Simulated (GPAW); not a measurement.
# Sr2TaGaO6 (I4/m): changed settings of a GW run in GPAW

Aim: change inputs of a GW run on Sr2TaGaO6 (I4/m) and see what moves.

Calculated with GPAW 26.7.0; LDA and many-body steps on it, plane waves.

**1. Set-up**

The structure is tetragonal, space group I4/m (No. 87). The conventional cell has a = 5.575 Å, b = 5.575 Å, c = 7.895 Å, α = 90.00°, β = 90.00°, γ = 90.00°. Nearest to Sr lie 12 O at 2.70 to 2.89 Å. Ta has 6 O at 1.97 to 1.98 Å nearest. Nearest to Ga lie 6 O at 1.97 to 1.98 Å. Nearest to O lie 1 Ga at 1.97 Å and 1 Ta at 1.97 Å and 4 Sr at 2.79 Å. Nearest to O lie 1 Ga at 1.98 Å and 1 Ta at 1.98 Å and 4 Sr at 2.70 to 2.89 Å. Farther neighbours and most contacts between anions are not listed.

Coordinates:

```cif
data_structure
_symmetry_space_group_name_H-M 'I4/m'
_symmetry_Int_Tables_number 87
_cell_length_a 5.5754
_cell_length_b 5.5754
_cell_length_c 7.8949
_cell_angle_alpha 90.000
_cell_angle_beta 90.000
_cell_angle_gamma 90.000
_cell_volume 245.41
loop_
_atom_site_label
_atom_site_type_symbol
_atom_site_symmetry_multiplicity
_atom_site_Wyckoff_symbol
_atom_site_fract_x
_atom_site_fract_y
_atom_site_fract_z
_atom_site_occupancy
Sr1 Sr 4 d 0.00000 0.50000 0.25000 1
Ta1 Ta 2 b 0.50000 0.50000 0.00000 1
Ga1 Ga 2 a 0.00000 0.00000 0.00000 1
O1 O 4 e 0.00000 0.00000 0.24990 1
O2 O 8 h 0.26710 0.23270 0.00000 1
```

The cell and positions come from the Crystallography Open Database and are kept as given unless a step says otherwise. Spin-orbit coupling is left out unless a step names it.

**2. Base**

This step: GPAW 26.7.0; G0W0 on LDA, plane waves, PAW.

Now the one-shot GW correction: screening in the RPA, then the self-energy of the levels asked for.

The input, run.py:

```python
import json
import numpy as np
from gpaw.mpi import world
from gpaw.response.g0w0 import G0W0

gw = G0W0('full.gpw',
    filename='gw',
    kpts=[0],
    bands=(34, 38),
    ecut=80,
    nbands=199,
    integrate_gamma='WS',
    ppa=True)
gw.calculate()
res = {mode: {k: v for k, v in r.items() if k != 'sigma_eskwn'}
       for mode, r in gw.all_results.items()}

if world.rank == 0:
    with open('result.json', 'w') as f:
        json.dump(res, f, default=lambda x: x.tolist())
```

Run with:

```bash
> mpirun -n 4 gpaw python run.py
```

Numbers of over 12 decimals in the logs are rounded to 6 here.

Log:

```text
Using integrator: PointIntegrator
FrequencyGridDescriptor(from 0.000+0.000j to 0.000+27.211j eV, 2 points)
Nonperiodic BCs:  [False False False]
Using integrator: PointIntegrator
FrequencyGridDescriptor(from 0.000+0.000j to 0.000+27.211j eV, 2 points)
Nonperiodic BCs:  [False False False]
  ___  _ _ _
 |   || | | |
 | | || | | |
 |__ ||_____|
 |___|

BZ k-points: Symmetries present (total): 8

  [... matrices ...]
64 k-points: 4 x 4 x 4 Monkhorst-Pack grid + [1/8,1/8,1/8]
14 k-points in the irreducible part of the Brillouin zone
       k-points in crystal coordinates                weights
   0:     0.00000000    0.00000000    0.00000000          1/64
   1:     0.25000000   -0.25000000    0.00000000          4/64
   2:     0.25000000   -0.25000000    0.25000000          4/64
   3:     0.25000000    0.00000000    0.00000000          8/64
   4:     0.25000000    0.25000000   -0.25000000          2/64
   5:     0.25000000    0.25000000    0.25000000          2/64
   6:     0.50000000    0.00000000    0.25000000          8/64
   7:     0.50000000    0.00000000    0.50000000          4/64
   8:     0.50000000    0.25000000    0.00000000          8/64
   9:     0.50000000    0.25000000    0.25000000          8/64
          ...
  13:     0.50000000    0.50000000    0.50000000          1/64

Distributing spins, k-points and bands (1 x 1 x 4) over 4 processes
Number of blocks: 1

Quasi particle states:
k-points (IBZ indices): [0]
Band range: (34, 38)
  [... matrices ...]
Computational parameters:
Plane wave cut-off: 80 eV
Number of bands: 199
Coulomb cutoff: None
Broadening: 0.1 eV

fxc modes: GW
Kernel: RPA
Using Godby-Needs plasmon-pole approximation:
  Fitting energy: i*E0, E0 = 1.000 Hartree
Summing all q:

Calculating screened Coulomb potential
No Coulomb truncation
FrequencyGridDescriptor(from 0.000+0.000j to 0.000+27.211j eV, 2 points)
Removing empty qpoint cache files...

Calculating chi0 body with:
    Ground state adapter containing:
    Number of spins: 1
    Number of kpoints: 64
    Number of irreducible kpoints: 14
    Number of completely occupied states: 36
    Number of partially occupied states: 36
    Occupied states memory: 18.0 M / cpu

    Linear response parametrization:
    q_c: [0.0, 0.0, 0.0]
    Number of frequency points: 2
    Planewave cutoff: 80.0
    Number of bands: 199
    Number of planewaves: 181
    Broadening (eta): 1e-06
    comm.size: 4
    kncomm.size: 4
    blockcomm.size: 1

    Memory estimate of potentially large arrays:
        chi0_wGG: 0.999786 M / cpu
Integrating chi0 body.

Symmetries of q_c:
    Direct symmetries (Uq -> q): 8
    Indirect symmetries (TUq -> q): 0
In total 8 allowed symmetries.

  [... matrices ...]
14 groups of equivalent kpoints. 78.125% reduction.

Integral kind: response function
Integrating chi0 head and wings.

Symmetries of q_c:
    Direct symmetries (Uq -> q): 8
    Indirect symmetries (TUq -> q): 0
In total 8 allowed symmetries.

  [... matrices ...]
14 groups of equivalent kpoints. 78.125% reduction.

Integral kind: response function wings

Calculating chi0 body with:
    Ground state adapter containing:
    Number of spins: 1
    Number of kpoints: 64
    Number of irreducible kpoints: 14
    Number of completely occupied states: 36
    Number of partially occupied states: 36
    Occupied states memory: 18.0 M / cpu

    Linear response parametrization:
[... the further q-points ...]

Results:
f:      Occupation numbers
eps:     KS-eigenvalues [eV]
vxc:     KS vxc [eV]
exx:     Exact exchange [eV]
sigma:   Self-energies [eV]
dsigma:  Self-energy derivatives
Z:       Renormalization factors
qp:      QP-energies [eV]

k-point 0 (0): (0.000, 0.000, 0.000)                GW
band       f     eps     vxc     exx   sigma  dsigma       Z      qp
                                                                   GW
  34   1.000   6.176 -21.068 -26.049   4.724  -0.274   0.785   5.975
  35   1.000   6.176 -21.068 -26.049   4.724  -0.274   0.785   5.975
  36   0.000  10.116 -18.923 -13.086  -3.641  -0.203   0.832  11.943
  37   0.000  10.116 -18.923 -13.086  -3.641  -0.203   0.832  11.943
```

Run time: 7.3 min. Hardware: 4 MPI ranks of Intel Xeon 6975P-C (Granite Rapids), shared host; peak memory 3.1 GiB; 29 min of CPU time.

This step gave:

* G0W0 gap on the points computed: 5.968 eV
* least direct G0W0 gap on the computed points: 5.968 eV
* Z at the valence top: 0.7848
* Z at the conduction bottom: 0.8315
* starting gap on the mesh: 3.940 eV
* k of the valence top: 0, 0, 0
* k of the conduction bottom: 0, 0, 0

The gap on the mesh goes from 3.94 eV to 5.97 eV, a correction of +2.03 eV.

**3. Treatment of q = 0**

Changes to run.py since step 2:

```diff
@@ -11,3 +11,3 @@
     nbands=199,
-    integrate_gamma='WS',
+    integrate_gamma='sphere',
     ppa=True)
```

Run with:

```bash
> mpirun -n 4 gpaw python run.py
```

Log:

```text
Using integrator: PointIntegrator
FrequencyGridDescriptor(from 0.000+0.000j to 0.000+27.211j eV, 2 points)
Nonperiodic BCs:  [False False False]
Using integrator: PointIntegrator
FrequencyGridDescriptor(from 0.000+0.000j to 0.000+27.211j eV, 2 points)
Nonperiodic BCs:  [False False False]
  ___  _ _ _
 |   || | | |
 | | || | | |
 |__ ||_____|
 |___|

BZ k-points: Symmetries present (total): 8

  [... matrices ...]
64 k-points: 4 x 4 x 4 Monkhorst-Pack grid + [1/8,1/8,1/8]
14 k-points in the irreducible part of the Brillouin zone
       k-points in crystal coordinates                weights
   0:     0.00000000    0.00000000    0.00000000          1/64
   1:     0.25000000   -0.25000000    0.00000000          4/64
   2:     0.25000000   -0.25000000    0.25000000          4/64
[...]
9:     0.50000000    0.25000000    0.25000000          8/64
          ...
  13:     0.50000000    0.50000000    0.50000000          1/64

Distributing spins, k-points and bands (1 x 1 x 4) over 4 processes
Number of blocks: 1

Quasi particle states:
k-points (IBZ indices): [0]
Band range: (34, 38)
  [... matrices ...]
Computational parameters:
Plane wave cut-off: 80 eV
Number of bands: 199
Coulomb cutoff: None
Broadening: 0.1 eV

fxc modes: GW
Kernel: RPA
Using Godby-Needs plasmon-pole approximation:
  Fitting energy: i*E0, E0 = 1.000 Hartree
Summing all q:

Calculating screened Coulomb potential
No Coulomb truncation
FrequencyGridDescriptor(from 0.000+0.000j to 0.000+27.211j eV, 2 points)
Removing empty qpoint cache files...

Calculating chi0 body with:
    Ground state adapter containing:
    Number of spins: 1
    Number of kpoints: 64
    Number of irreducible kpoints: 14
    Number of completely occupied states: 36
    Number of partially occupied states: 36
    Occupied states memory: 18.0 M / cpu

    Linear response parametrization:
    q_c: [0.0, 0.0, 0.0]
    Number of frequency points: 2
    Planewave cutoff: 80.0
    Number of bands: 199
    Number of planewaves: 181
    Broadening (eta): 1e-06
    comm.size: 4
    kncomm.size: 4
    blockcomm.size: 1

    Memory estimate of potentially large arrays:
        chi0_wGG: 0.999786 M / cpu
Integrating chi0 body.

Symmetries of q_c:
    Direct symmetries (Uq -> q): 8
    Indirect symmetries (TUq -> q): 0
In total 8 allowed symmetries.

  [... matrices ...]
14 groups of equivalent kpoints. 78.125% reduction.

Integral kind: response function
Integrating chi0 head and wings.

Symmetries of q_c:
    Direct symmetries (Uq -> q): 8
    Indirect symmetries (TUq -> q): 0
In total 8 allowed symmetries.

  [... matrices ...]
14 groups of equivalent kpoints. 78.125% reduction.

Integral kind: response function wings

Calculating chi0 body with:
    Ground state adapter containing:
    Number of spins: 1
    Number of kpoints: 64
    Number of irreducible kpoints: 14
    Number of completely occupied states: 36
    Number of partially occupied states: 36
    Occupied states memory: 18.0 M / cpu

    Linear response parametrization:
[... the further q-points ...]

Results:
f:      Occupation numbers
eps:     KS-eigenvalues [eV]
vxc:     KS vxc [eV]
exx:     Exact exchange [eV]
sigma:   Self-energies [eV]
dsigma:  Self-energy derivatives
Z:       Renormalization factors
qp:      QP-energies [eV]

k-point 0 (0): (0.000, 0.000, 0.000)                GW
band       f     eps     vxc     exx   sigma  dsigma       Z      qp
                                                                   GW
  34   1.000   6.176 -21.068 -26.049   4.622  -0.270   0.788   5.894
  35   1.000   6.176 -21.068 -26.049   4.622  -0.270   0.788   5.894
  36   0.000  10.116 -18.923 -13.086  -3.543  -0.198   0.835  12.031
  37   0.000  10.116 -18.923 -13.086  -3.543  -0.198   0.835  12.031
```

Run time: 7.4 min. Hardware: 4 MPI ranks; peak memory 3.1 GiB.

Numbers from this step:

| Item | Value |
| --- | --- |
| G0W0 gap on the points computed | 6.137 eV |
| least direct G0W0 gap on the computed points | 6.137 eV |
| Z at the valence top | 0.7875 |
| Z at the conduction bottom | 0.8345 |
| starting gap on the mesh | 3.940 eV |
| k of the valence top | 0, 0, 0 |
| k of the conduction bottom | 0, 0, 0 |

Against G0W0 in GPAW (4×4×4 mesh, 199 bands, screening to 80 eV, Godby-Needs plasmon pole), the gap moves by +0.169 eV.

**4. Wider window of levels**

Changes to run.py since step 3:

```diff
@@ -8,6 +8,6 @@
     kpts=[0],
-    bands=(34, 38),
+    bands=(30, 40),
     ecut=80,
     nbands=199,
-    integrate_gamma='sphere',
+    integrate_gamma='WS',
     ppa=True)
```

Run with:

```bash
> mpirun -n 4 gpaw python run.py
```

Log:

```text
Using integrator: PointIntegrator
FrequencyGridDescriptor(from 0.000+0.000j to 0.000+27.211j eV, 2 points)
Nonperiodic BCs:  [False False False]
Using integrator: PointIntegrator
FrequencyGridDescriptor(from 0.000+0.000j to 0.000+27.211j eV, 2 points)
Nonperiodic BCs:  [False False False]
  ___  _ _ _
 |   || | | |
 | | || | | |
 |__ ||_____|
 |___|

BZ k-points: Symmetries present (total): 8

  [... matrices ...]
64 k-points: 4 x 4 x 4 Monkhorst-Pack grid + [1/8,1/8,1/8]
14 k-points in the irreducible part of the Brillouin zone
[...]
sigma:   Self-energies [eV]
dsigma:  Self-energy derivatives
Z:       Renormalization factors
qp:      QP-energies [eV]

k-point 0 (0): (0.000, 0.000, 0.000)                GW
band       f     eps     vxc     exx   sigma  dsigma       Z      qp
                                                                   GW
  30   1.000   5.584 -21.126 -26.005   4.631  -0.269   0.788   5.389
  31   1.000   5.593 -21.120 -25.997   4.629  -0.269   0.788   5.398
  32   1.000   5.593 -21.120 -25.997   4.629  -0.269   0.788   5.398
[...]
38   0.000  10.145 -18.979 -13.121  -3.652  -0.203   0.831  11.978
  39   0.000  11.246 -16.742 -11.169  -3.720  -0.190   0.841  12.803
```

Run time: 8.2 min. Hardware: 4 MPI ranks; peak memory 3.1 GiB.

This step gave:

```yaml
g0w0_gap_on_the_points_computed: 5.968 eV
least_direct_g0w0_gap_on_the_computed_points: 5.968 eV
starting_gap_on_the_mesh: 3.940 eV
k_of_the_valence_top: 0, 0, 0
k_of_the_conduction_bottom: 0, 0, 0
```

Against G0W0 in GPAW (4×4×4 mesh, 199 bands, screening to 80 eV, Godby-Needs plasmon pole), the gap moves by +0.000 eV.

**5. Fewer bands**

Changes to run.py since step 4:

```diff
@@ -8,5 +8,5 @@
     kpts=[0],
-    bands=(30, 40),
+    bands=(34, 38),
     ecut=80,
-    nbands=199,
+    nbands=46,
     integrate_gamma='WS',
```

Run with:

```bash
> mpirun -n 4 gpaw python run.py
```

Log:

```text
Using integrator: PointIntegrator
FrequencyGridDescriptor(from 0.000+0.000j to 0.000+27.211j eV, 2 points)
Nonperiodic BCs:  [False False False]
Using integrator: PointIntegrator
FrequencyGridDescriptor(from 0.000+0.000j to 0.000+27.211j eV, 2 points)
Nonperiodic BCs:  [False False False]
  ___  _ _ _
 |   || | | |
 | | || | | |
 |__ ||_____|
 |___|

BZ k-points: Symmetries present (total): 8

  [... matrices ...]
64 k-points: 4 x 4 x 4 Monkhorst-Pack grid + [1/8,1/8,1/8]
14 k-points in the irreducible part of the Brillouin zone
       k-points in crystal coordinates                weights
   0:     0.00000000    0.00000000    0.00000000          1/64
   1:     0.25000000   -0.25000000    0.00000000          4/64
   2:     0.25000000   -0.25000000    0.25000000          4/64
[...]
9:     0.50000000    0.25000000    0.25000000          8/64
          ...
  13:     0.50000000    0.50000000    0.50000000          1/64

Distributing spins, k-points and bands (1 x 1 x 4) over 4 processes
Number of blocks: 1

Quasi particle states:
k-points (IBZ indices): [0]
Band range: (34, 38)
  [... matrices ...]
Computational parameters:
Plane wave cut-off: 80 eV
Number of bands: 46
Coulomb cutoff: None
Broadening: 0.1 eV

fxc modes: GW
Kernel: RPA
Using Godby-Needs plasmon-pole approximation:
  Fitting energy: i*E0, E0 = 1.000 Hartree
Summing all q:

Calculating screened Coulomb potential
No Coulomb truncation
FrequencyGridDescriptor(from 0.000+0.000j to 0.000+27.211j eV, 2 points)
Removing empty qpoint cache files...

Calculating chi0 body with:
    Ground state adapter containing:
    Number of spins: 1
    Number of kpoints: 64
    Number of irreducible kpoints: 14
    Number of completely occupied states: 36
    Number of partially occupied states: 36
    Occupied states memory: 18.0 M / cpu

    Linear response parametrization:
    q_c: [0.0, 0.0, 0.0]
    Number of frequency points: 2
    Planewave cutoff: 80.0
    Number of bands: 46
    Number of planewaves: 181
    Broadening (eta): 1e-06
    comm.size: 4
    kncomm.size: 4
    blockcomm.size: 1

    Memory estimate of potentially large arrays:
        chi0_wGG: 0.999786 M / cpu
Integrating chi0 body.

Symmetries of q_c:
    Direct symmetries (Uq -> q): 8
    Indirect symmetries (TUq -> q): 0
In total 8 allowed symmetries.

  [... matrices ...]
14 groups of equivalent kpoints. 78.125% reduction.

Integral kind: response function
Integrating chi0 head and wings.

Symmetries of q_c:
    Direct symmetries (Uq -> q): 8
    Indirect symmetries (TUq -> q): 0
In total 8 allowed symmetries.

  [... matrices ...]
14 groups of equivalent kpoints. 78.125% reduction.

Integral kind: response function wings

Calculating chi0 body with:
    Ground state adapter containing:
    Number of spins: 1
    Number of kpoints: 64
    Number of irreducible kpoints: 14
    Number of completely occupied states: 36
    Number of partially occupied states: 36
    Occupied states memory: 18.0 M / cpu

    Linear response parametrization:
[... the further q-points ...]

Results:
f:      Occupation numbers
eps:     KS-eigenvalues [eV]
vxc:     KS vxc [eV]
exx:     Exact exchange [eV]
sigma:   Self-energies [eV]
dsigma:  Self-energy derivatives
Z:       Renormalization factors
qp:      QP-energies [eV]

k-point 0 (0): (0.000, 0.000, 0.000)                GW
band       f     eps     vxc     exx   sigma  dsigma       Z      qp
                                                                   GW
  34   1.000   6.176 -21.068 -26.049   4.673  -0.331   0.751   5.945
  35   1.000   6.176 -21.068 -26.049   4.673  -0.331   0.751   5.945
  36   0.000  10.116 -18.923 -13.086  -2.129  -0.230   0.813  13.132
  37   0.000  10.116 -18.923 -13.086  -2.128  -0.230   0.813  13.133
```

Wall time 71 s (4 MPI ranks); peak memory 3 GiB; 4.7 min of CPU time.

Numbers from this step:

| Quantity | Value |
| --- | --- |
| G0W0 gap on the points computed | 7.187 eV |
| least direct G0W0 gap on the computed points | 7.187 eV |
| Z at the valence top | 0.7514 |
| Z at the conduction bottom | 0.8132 |
| starting gap on the mesh | 3.940 eV |
| k of the valence top | 0, 0, 0 |
| k of the conduction bottom | 0, 0, 0 |

[end of part 1 of 2]

[Paths, hosts, dates, memory and timing lines, banners, echoed tables and standing remarks are left out of the program output.]

[Logs are printed without paths, hosts, clocks, repeated set-up lines and the standing remarks that a program may print on its own settings, such as how far it seeks lower states.]

[Runs of the session that timed out or met a known fault of the program may be left out.]

[Hosts, paths, dates, database ids (printed as entryN), source tags and the programs' standing remarks are cut or masked in the printed files.]
